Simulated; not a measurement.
**Glassy 71SiO2-29BaO (mol %) (65 atoms): geometry optimisation**

Aim: bring glassy 71SiO2-29BaO (mol %) (65 atoms) to a nearby minimum of the energy and see what moves.

Program: an electronic-structure code. Level of theory: Kohn-Sham DFT, PBE, PAW (set soft_1), plane waves. Results are calculated unless marked as measured.

## (1) The starting structure

The cell holds 65 atoms: 17 Si, 7 Ba and 41 O. Cell: a = 10.034 Å, b = 10.034 Å, c = 10.034 Å, α = 90.0°, β = 90.0°, γ = 90.0°. 65 atoms (17 Si, 7 Ba, 41 O) placed at random at 3.34 g/cm³, melted at 4000 K for 10 ps at fixed volume with the Morse and Coulomb pair potential with partial charges (Pedone, Malavasi, Menziani, Cormack and Segre, J. Phys. Chem. B 110, 11780 (2006)). Quenched from 4000 K to 300 K at 100 K/ps and fixed volume, held 10 ps at zero pressure.

What the set-up can't give: The quench rate of 100 K/ps far exceeds what a furnace or splat quench reaches, so expect more defects and frozen-in strain than in a real sample. The starting topology of bonds comes from the classical model. Sampling is at Γ alone, for a cell whose shortest periodic width is 10 Å. Spin–orbit coupling is left out, which matters for the levels of the heavy elements.

## (2) Single point at the start

The forces at the start show how far the geometry lies from a minimum of this functional.

Input file input.yaml:

```yaml
crystal:
  lattice:
    - [10.03371, 0.0, 0.0]
    - [0.0, 10.03371, 0.0]
    - [0.0, 0.0, 10.03371]
  atoms:
    - { symbol: Si, position: [0.11357, 0.99035, 0.42734] }
    - { symbol: Si, position: [0.4902, 0.21022, 0.30384] }
    - { symbol: Si, position: [0.25095, 0.2477, 0.52964] }
    - { symbol: Si, position: [0.0467, 0.48182, 0.54924] }
    - { symbol: Si, position: [0.54821, 0.71713, 0.21064] }
    - { symbol: Si, position: [0.96962, 0.06284, 0.90884] }
    - { symbol: Si, position: [0.91392, 0.34984, 0.3108] }
    - { symbol: Si, position: [0.28025, 0.8308, 0.6367] }
    - { symbol: Si, position: [0.33618, 0.2511, 0.05704] }
    - { symbol: Si, position: [0.71901, 0.49058, 0.10124] }
    - { symbol: Si, position: [0.70752, 0.21737, 0.95245] }
    - { symbol: Si, position: [0.30381, 0.75517, 0.03465] }
    - { symbol: Si, position: [0.16739, 0.01213, 0.12585] }
    - { symbol: Si, position: [0.54347, 0.6739, 0.53184] }
    - { symbol: Si, position: [0.8237, 0.05501, 0.40665] }
    - { symbol: Si, position: [0.27685, 0.10702, 0.79791] }
    - { symbol: Si, position: [0.63683, 0.99748, 0.17784] }
    - { symbol: Ba, position: [0.94289, 0.72832, 0.25714] }
    - { symbol: Ba, position: [0.34876, 0.48686, 0.78065] }
    - { symbol: Ba, position: [0.60452, 0.93869, 0.76737] }
    - { symbol: Ba, position: [0.70333, 0.34309, 0.58931] }
    - { symbol: Ba, position: [0.29533, 0.51108, 0.29004] }
    - { symbol: Ba, position: [0.04212, 0.45576, 0.97876] }
    - { symbol: Ba, position: [0.91591, 0.73325, 0.72655] }
    - { symbol: O, position: [0.73105, 0.06742, 0.536] }
    - { symbol: O, position: [0.26638, 0.91969, 0.03454] }
    - { symbol: O, position: [0.19863, 0.73442, 0.71687] }
    - { symbol: O, position: [0.86822, 0.18849, 0.93292] }
    - { symbol: O, position: [0.61152, 0.85281, 0.13558] }
    - { symbol: O, position: [0.88153, 0.95908, 0.83365] }
    - { symbol: O, position: [0.65951, 0.09836, 0.05295] }
    - { symbol: O, position: [0.01437, 0.47569, 0.705] }
    - { symbol: O, position: [0.92657, 0.4098, 0.46817] }
    - { symbol: O, position: [0.28986, 0.21636, 0.67806] }
    - { symbol: O, position: [0.61182, 0.28652, 0.36149] }
    - { symbol: O, position: [0.05667, 0.62325, 0.47693] }
    - { symbol: O, position: [0.41554, 0.77459, 0.58211] }
    - { symbol: O, position: [0.4002, 0.70326, 0.92606] }
    - { symbol: O, position: [0.64644, 0.22652, 0.81043] }
    - { symbol: O, position: [0.15943, 0.69892, 0.06104] }
    - { symbol: O, position: [0.36806, 0.23664, 0.42084] }
    - { symbol: O, position: [0.20363, 0.90507, 0.52274] }
    - { symbol: O, position: [0.51704, 0.05796, 0.27053] }
    - { symbol: O, position: [0.5984, 0.5838, 0.15404] }
    - { symbol: O, position: [0.80131, 0.5812, 0.00276] }
    - { symbol: O, position: [0.15414, 0.9646, 0.27634] }
    - { symbol: O, position: [0.0544, 0.37624, 0.25085] }
    - { symbol: O, position: [0.28756, 0.40001, 0.02146] }
    - { symbol: O, position: [0.12395, 0.10637, 0.84477] }
    - { symbol: O, position: [0.17681, 0.38871, 0.52842] }
    - { symbol: O, position: [0.57809, 0.71881, 0.36979] }
    - { symbol: O, position: [0.38654, 0.73058, 0.1851] }
    - { symbol: O, position: [0.44554, 0.27381, 0.17185] }
    - { symbol: O, position: [0.32642, 0.96804, 0.74277] }
    - { symbol: O, position: [0.95514, 0.96452, 0.4426] }
    - { symbol: O, position: [0.02307, 0.00619, 0.05228] }
    - { symbol: O, position: [0.47524, 0.53488, 0.53714] }
    - { symbol: O, position: [0.87687, 0.19634, 0.34269] }
    - { symbol: O, position: [0.36521, 0.17315, 0.9147] }
    - { symbol: O, position: [0.82124, 0.45128, 0.21825] }
    - { symbol: O, position: [0.22248, 0.1579, 0.12429] }
    - { symbol: O, position: [0.75756, 0.98416, 0.28035] }
    - { symbol: O, position: [0.14666, 0.14254, 0.4852] }
    - { symbol: O, position: [0.67479, 0.35781, 0.03018] }
    - { symbol: O, position: [0.67314, 0.687, 0.62028] }
kpoints:
  mp_grid: { grid: [1, 1, 1] }
hamiltonian:
  xc: pbe
  pseudopotentials: { kind: paw, paw: { folder: soft_1 } }
scf:
  occupations: { method: gaussian, width: 0.025 }
output:
  forces: true
```

The run is started by

```bash
$ dft run input.yaml --threads 4 --pin off --max-ram 8192MiB --backend cpu --events-out ev --progress --plain --runs-dir out
```

Numbers of over 12 decimals in the logs are rounded to 6 here.

What it wrote:

```text
Engine: dft, aarch64-unknown-linux-gnu
Pseudopotentials: kind: paw
Pseudopotential: Si, paw, valence charge 4, recommended cutoff 420 eV (normal), soft_1/Si.paw
Pseudopotential: Ba, paw, valence charge 10, recommended cutoff 420 eV (normal), soft_1/Ba.paw
Pseudopotential: O, paw, valence charge 6, recommended cutoff 420 eV (normal), soft_1/O.paw
[... 5 lines on functional and potentials left out ...]
Crystal: 65 atoms, lattice volume = 1010.147 Å³
Basis set: ecut = 420 eV, 19837 PW (Γ), exchange–correlation on 144×144×144 points (8 copies of the dense FFT grid, shifted against one another)
Bands: 257, of which v1, the nominal top of the filled ones, is band 192 counted from 1 (191 counted from 0)
Symmetry: 1 space group operations
Space group: P1 (ITA 1), of the structure as read, at distance tolerance 1.0e-4 Å
k-points: 1
[... 7 lines on functional and potentials left out ...]
Initial density: superposition of atomic densities (chi_scale 0.1, normalization cell, long waves 17 % of neutral atoms (reshape's long-wave potential 1.17 eV rms, cloud 2.81 Å wide))
Initial wavefunctions: pseudopotential atomic-orbital guess
Functional: x = pbe(κ = 0.804, μ = 0.219515), c = pbe(β = 0.066725)
SCF iter   1: F=—  HF=-75833.999316 eV  |F-HF|=—  |Δ(HF+E_count)|=         —  Δρ=8.38e-2  dr2=1.13e2  ethr=3.10e-3  ⟨swp⟩=9.0  Hψ=1525  notcnv=0  defer=51
preconditioner: auto → Resta (q_TF=auto, 2.322 Å⁻¹)  ε∞=4.3  [insulator: Δε(μ)=0.325 eV  Ē_g=12.454 eV  σ=0.025 eV  W_gap=1.00  n_scr=202 (ndim 8)  ℏωp=22.5 eV  f_vac=0.018  D(μ)=0.00/eV (n_scr^D=0)  ε∞_Penn≈4.3]
SCF iter   2: F=—  HF=-75806.698310 eV  |F-HF|=—  |Δ(HF+E_count)|=    2.73e1  Δρ=3.82e-2  dr2=3.16e1  ethr=3.10e-3  ⟨swp⟩=3.0  Hψ=499  notcnv=0  defer=56
SCF iter   3: F=—  HF=-75798.589351 eV  |F-HF|=—  |Δ(HF+E_count)|=    8.11e0  Δρ=1.75e-2  dr2=7.78e0  ethr=3.10e-3  ⟨swp⟩=4.0  Hψ=424  notcnv=0  defer=21
automatic band count: iteration 3 solves 222 bands in place of 257: the levels show a gap, and the empty bands left out lie too high to hold charge; the band table lists the bands solved (type scf.n_extra_bands for more)
SCF iter   4: F=—  HF=-75796.425720 eV  |F-HF|=—  |Δ(HF+E_count)|=    2.16e0  Δρ=7.72e-3  dr2=6.33e-1  ethr=2.03e-3  ⟨swp⟩=8.0  Hψ=399  notcnv=0  defer=22
SCF iter   5: F=—  HF=-75796.412620 eV  |F-HF|=—  |Δ(HF+E_count)|=   1.31e-2  Δρ=4.38e-3  dr2=1.91e-1  ethr=1.65e-4  ⟨swp⟩=5.0  Hψ=445  notcnv=0  defer=24
SCF iter   6: F=—  HF=-75796.410931 eV  |F-HF|=—  |Δ(HF+E_count)|=   1.69e-3  Δρ=9.66e-4  dr2=1.18e-2  ethr=4.98e-5  ⟨swp⟩=9.0  Hψ=391  notcnv=0  defer=21
SCF iter   7: F=—  HF=-75796.419201 eV  |F-HF|=—  |Δ(HF+E_count)|=   8.27e-3  Δρ=8.72e-4  dr2=6.23e-3  ethr=3.07e-6  ⟨swp⟩=2.0  Hψ=423  notcnv=0  defer=21
SCF iter   8: F=—  HF=-75796.418911 eV  |F-HF|=—  |Δ(HF+E_count)|=   2.90e-4  Δρ=1.59e-4  dr2=3.44e-4  ethr=1.62e-6  ⟨swp⟩=2.0  Hψ=359  notcnv=0  defer=21
SCF iter   9: F=—  HF=-75796.419311 eV  |F-HF|=—  |Δ(HF+E_count)|=   4.00e-4  Δρ=8.78e-5  dr2=7.25e-5  ethr=8.95e-8  ⟨swp⟩=2.0  Hψ=354  notcnv=0  defer=21
SCF iter  10: F=—  HF=-75796.420657 eV  |F-HF|=—  |Δ(HF+E_count)|=   1.35e-3  Δρ=5.69e-5  dr2=2.70e-5  ethr=1.89e-8  ⟨swp⟩=2.0  Hψ=386  notcnv=0  defer=21
SCF iter  11: F=—  HF=-75796.420659 eV  |F-HF|=—  |Δ(HF+E_count)|=   2.80e-6  Δρ=9.80e-6  dr2=1.46e-6  ethr=7.04e-9  ⟨swp⟩=2.0  Hψ=372  notcnv=0  defer=21
SCF iter  12: F=—  HF=-75796.420661 eV  |F-HF|=—  |Δ(HF+E_count)|=   1.64e-6  Δρ=8.87e-6  dr2=6.62e-7  ethr=3.80e-10  ⟨swp⟩=2.0  Hψ=359  notcnv=0  defer=21
SCF iter  13: F=-75796.420661 eV  HF=-75796.420661 eV  |F-HF|=2.90e-8  |Δ(HF+E_count)|=   1.57e-8  Δρ=2.54e-6  dr2=7.46e-8  ethr=2.60e-11  ⟨swp⟩=4.0  Hψ=950  notcnv=0
SCF 1 converged in 13 iterations: F = -75796.420661 eV  dr2 = 7.46e-8
  greatest PAW one-centre occupation: 0.955 electrons in one spin orbital (limit 2), on the Ba atom at site 20 (counted from 0), in its partial waves of l = 0
SCF converged after 13 iterations
Free energy (F): -75796.420661 eV
Harris-Foulkes:  -75796.420661 eV  (|F-HF|=2.90e-8)
Internal energy: -75796.420661 eV  (E = F + TS)
E sigma→0 (E₀):  -75796.420661 eV
Fermi energy:    6.631211 eV
--- Per-component energies (eV) ---
  E_band       = -1457.273923
  E_kinetic    = 8928.287394
  E_local      = -24012.791178  (includes V_loc(G=0)·N_el)
  E_nonlocal   = 3182.298448
  E_hartree    = 9049.580554
  E_xc         = -5323.863195
  E_vxc        = -5507.835457  (∫ρ·V_xc dr)
  E_paw        = -51774.909104  (= ΣΔE_a)
  E_vpaw       = -2146.426911  (= ΣTr[D̂ρ^β])
  E_aug_tail   = 0.033217  (compensation charges beyond the density's cutoff)
  E_ewald      = -15845.056797
  E_smearing   = -0.000000  (= −TS)
  E_closure    = 0.000000  (closes the sum)
  Σ components = -75796.420661   (vs F -75796.420661, Δ=0.00e0)
--- Forces (eV/Å), atoms counted from 1 ---
  atom   1  Si     0.63264016     3.07359281     1.76417660
  atom   2  Si     0.90626546     0.28307935     5.05599546
  atom   3  Si     0.33318687    -0.06907573    -2.12826815
  atom   4  Si    -0.77750357     0.62232266     0.20518390
  atom   5  Si    -1.82078053     3.38923460     0.92530988
  atom   6  Si     1.50440253     0.27829060    -0.01303097
  atom   7  Si     0.53717139     0.30180727     1.50899719
  atom   8  Si     1.16895792     2.19373429     1.81266276
  atom   9  Si    -1.24222382     0.40208244    -0.94754090
  atom  10  Si     0.62246369     0.86344968    -0.92886729
  atom  11  Si     0.63927873     0.83562587     0.74985984
  atom  12  Si    -0.25359036     1.78644490     1.14483598
  atom  13  Si     0.41560769    -1.61692549    -2.69329188
  atom  14  Si    -0.68895842     1.40264083    -1.13948864
[...]
atom  64  O     -0.63072037    -1.72589127    -0.64659335
  atom  65  O      1.08230110     0.99965987     0.90559150
  max |Σ_I F_I| component: 8.63e-5 eV/Å
```

Wall time 7.6 s (4 threads of Arm Neoverse V2, shared host); peak memory 1.2 GiB.

Numbers from this run:

- free energy: -75796.4207 eV
- free energy per atom: -1166.0988 eV/atom
- SCF cycles: 13
- r.m.s. force component: 1.343 eV/Å
- longest force: 5.144 eV/Å
- Fermi energy: 6.631 eV

The r.m.s. force component of 1.3 eV/Å sets the starting point.

Neighbours are counted within 2.16 Å (O-Si), 3.62 Å (O-Ba).

Length of the force by element and coordination:

```tsv
element	coordination	atoms	mean length of the force (eV/Å)	spread	least	most
Ba	all	7	0.877	0.343	0.396	1.59
Ba	6	1	0.966	0	0.966	0.966
Ba	7	1	0.839	0	0.839	0.839
Ba	8	3	0.594	0.144	0.396	0.735
Ba	9	1	1.59	0	1.59	1.59
Ba	11	1	0.964	0	0.964	0.964
O	all	41	2.04	1.06	0.223	4.45
O	2	9	2.46	1.14	1.05	4.45
O	3	22	1.85	1.04	0.344	4.33
O	4	9	2.17	0.938	0.223	3.55
O	5	1	1.42	0	1.42	1.42
Si	all	17	2.48	1.18	1.02	5.14
```

## (3) Relaxation

With the cell held, the atoms are moved downhill towards a nearby minimum.

input.yaml: that of step 2 with these lines changed.

```diff
@@ -16 +16,4 @@
   forces: true
+relax:
+  f_tol: 0.05
+  max_steps: 120
```

What it wrote:

```text
[...]
Crystal: 65 atoms, lattice volume = 1010.147 Å³
Basis set: ecut = 420 eV, 19837 PW (Γ), exchange–correlation on 144×144×144 points (8 copies of the dense FFT grid, shifted against one another)
Bands: 257, of which v1, the nominal top of the filled ones, is band 192 counted from 1 (191 counted from 0)
Symmetry: 1 space group operations
[...]
k-points: 1
[...]
SCF iter   1: F=—  HF=-75833.999315 eV  |F-HF|=—  |Δ(HF+E_count)|=         —  Δρ=8.38e-2  dr2=1.13e2  ethr=3.10e-3  ⟨swp⟩=9.0  Hψ=1525  notcnv=0  defer=51
[...]
SCF iter  10: F=-75796.420646 eV  HF=-75796.420657 eV  |F-HF|=1.12e-5  |Δ(HF+E_count)|=   2.20e-5  Δρ=6.03e-5  dr2=3.05e-5  ethr=1.63e-8  ⟨swp⟩=5.0  Hψ=830  notcnv=0
SCF 1 converged in 10 iterations: F = -75796.420646 eV  dr2 = 3.05e-5
[...]
relax step   1: F+E_penalty+E_count = -75796.42064554 eV  Δ(F+E_penalty+E_count) = +0.000e0 eV  max|allowed force component| = 5.056e0 eV/Å  Δτ_max = 0.0000 Å  (10 SCF iters, dr2 threshold 6.25e-5 eV, accepted)
[...]
relax step   2: F+E_penalty+E_count = -75799.46929770 eV  Δ(F+E_penalty+E_count) = -3.049e0 eV  max|allowed force component| = 2.774e0 eV/Å  Δτ_max = 0.1953 Å  (6 SCF iters, dr2 threshold 1.00e-4 eV, accepted)
[...]
relax step   3: F+E_penalty+E_count = -75801.65778531 eV  Δ(F+E_penalty+E_count) = -2.188e0 eV  max|allowed force component| = 7.953e-1 eV/Å  Δτ_max = 0.1955 Å  (6 SCF iters, dr2 threshold 1.00e-4 eV, accepted)
relax step   4: F+E_penalty+E_count = -75802.20013357 eV  Δ(F+E_penalty+E_count) = -5.423e-1 eV  max|allowed force component| = 7.284e-1 eV/Å  Δτ_max = 0.1944 Å  (7 SCF iters, dr2 threshold 5.20e-5 eV, accepted)
relax step   5: F+E_penalty+E_count = -75802.53123836 eV  Δ(F+E_penalty+E_count) = -3.311e-1 eV  max|allowed force component| = 5.700e-1 eV/Å  Δτ_max = 0.1945 Å  (7 SCF iters, dr2 threshold 4.36e-5 eV, accepted)
relax step   6: F+E_penalty+E_count = -75802.82589791 eV  Δ(F+E_penalty+E_count) = -2.947e-1 eV  max|allowed force component| = 4.423e-1 eV/Å  Δτ_max = 0.2000 Å  (6 SCF iters, dr2 threshold 1.00e-4 eV, accepted)
relax step   7: F+E_penalty+E_count = -75803.01903685 eV  Δ(F+E_penalty+E_count) = -1.931e-1 eV  max|allowed force component| = 2.795e-1 eV/Å  Δτ_max = 0.2000 Å  (6 SCF iters, dr2 threshold 1.00e-4 eV, accepted)
relax step   8: F+E_penalty+E_count = -75803.08355144 eV  Δ(F+E_penalty+E_count) = -6.451e-2 eV  max|allowed force component| = 1.732e-1 eV/Å  Δτ_max = 0.1713 Å  (7 SCF iters, dr2 threshold 3.12e-5 eV, accepted)
relax step   9: F+E_penalty+E_count = -75802.93018137 eV  Δ(F+E_penalty+E_count) = +1.534e-1 eV  max|allowed force component| = 6.401e-1 eV/Å  Δτ_max = 0.2000 Å  (7 SCF iters, dr2 threshold 1.15e-5 eV, rejected (line search))
relax step  10: F+E_penalty+E_count = -75803.09153876 eV  Δ(F+E_penalty+E_count) = -7.987e-3 eV  max|allowed force component| = 2.592e-1 eV/Å  Δτ_max = 0.0753 Å  (10 SCF iters, accepted)
relax step  11: F+E_penalty+E_count = -75803.10038000 eV  Δ(F+E_penalty+E_count) = -8.841e-3 eV  max|allowed force component| = 1.633e-1 eV/Å  Δτ_max = 0.0969 Å  (6 SCF iters, dr2 threshold 2.58e-5 eV, accepted)
relax step  12: F+E_penalty+E_count = -75803.11383246 eV  Δ(F+E_penalty+E_count) = -1.345e-2 eV  max|allowed force component| = 3.874e-2 eV/Å  Δτ_max = 0.0474 Å  (6 SCF iters, dr2 threshold 1.06e-5 eV, accepted)
[...]
relax step  13: F+E_penalty+E_count = -75803.11383397 eV  Δ(F+E_penalty+E_count) = -1.508e-6 eV  max|allowed force component| = 3.862e-2 eV/Å  Δτ_max = 0.0000 Å  (4 SCF iters, accepted)
SCF converged after 4 iterations
Free energy (F): -75803.113834 eV
[...]
Internal energy: -75803.113834 eV  (E = F + TS)
E sigma→0 (E₀):  -75803.113834 eV
Fermi energy:    6.476094 eV
[...]
--- Forces (eV/Å), atoms counted from 1 ---
  atom   1  Si     0.00076583     0.00029611     0.01571923
  atom   2  Si     0.01415948    -0.01252832     0.01737022
  atom   3  Si    -0.00883962    -0.00991986     0.01624367
  atom   4  Si     0.02900191    -0.00457577     0.00872315
  atom   5  Si     0.01271211     0.01292407     0.00177130
  atom   6  Si     0.00037046     0.00015355    -0.01851419
  atom   7  Si    -0.01217287    -0.00805135    -0.00910777
  atom   8  Si     0.00564613     0.01506570     0.00778097
  atom   9  Si     0.02098880    -0.02080455    -0.00250596
  atom  10  Si     0.01693167    -0.02240032    -0.01781460
  atom  11  Si    -0.00098072    -0.00434309    -0.01177793
  atom  12  Si     0.01721942     0.00075424    -0.02075233
  atom  13  Si    -0.02893064     0.02165237    -0.02005874
  atom  14  Si    -0.00080291    -0.01235327     0.01619630
[...]
atom  64  O     -0.00161329     0.02198572    -0.00600902
  atom  65  O     -0.00325920    -0.01023747    -0.00522546
  max |Σ_I F_I| component: 4.89e-5 eV/Å
--- Relaxed structure (13 steps of the walk, 12 accepted, 0 SCFs on fresh bases) ---
  F+E_penalty+E_count = -75803.11383397 eV   max|allowed force component| = 3.862e-2 eV/Å
  atoms:
    - { symbol: Si, position: [0.104818, 0.997961, 0.432772] }
    - { symbol: Si, position: [0.477668, 0.207202, 0.299599] }
    - { symbol: Si, position: [0.241097, 0.246324, 0.518962] }
    - { symbol: Si, position: [0.048488, 0.484157, 0.542503] }
[...]
- { symbol: O, position: [0.702841, 0.747942, 0.612515] }
```

It took 58 s on 4 threads; peak memory 1.2 GiB.

The steps of the relaxation:

```tsv
step	energy less that of the first step (eV)	largest force component (eV/Å)
1	0.0000	5.0559
2	-3.0487	2.7736
3	-5.2371	0.7953
4	-5.7795	0.7284
5	-6.1106	0.5700
6	-6.4053	0.4423
7	-6.5984	0.2795
8	-6.6629	0.1732
9	-6.5095	0.6401
10	-6.6709	0.2592
11	-6.6797	0.1633
12	-6.6932	0.0387
13	-6.6932	0.0386
```

Relaxation step 9 was tried and not accepted.

The atoms that moved most (Å):

```tsv
atom	dx	dy	dz	length
Ba24	0.433	0.299	-0.621	0.814
O60	-0.317	-0.016	0.651	0.724
O65	0.298	0.611	-0.078	0.685
O45	0.265	0.064	0.595	0.654
O57	0.448	0.156	0.399	0.620
O37	0.326	0.350	-0.052	0.481
O40	-0.066	-0.291	0.338	0.451
Ba20	0.257	0.275	-0.244	0.448
```

The relaxation changed the energy by -103 meV/atom, and atoms moved by 0.32 Å r.m.s., 0.81 Å at most.

[end of part 1 of 2]

[Logs are printed without paths, hosts, clocks, repeated set-up lines and the standing remarks that a program may print on its own settings, such as how far it seeks lower states.]

[Hosts, paths, dates, database ids (printed as entryN), source tags and the programs' standing remarks are cut or masked in the printed files.]
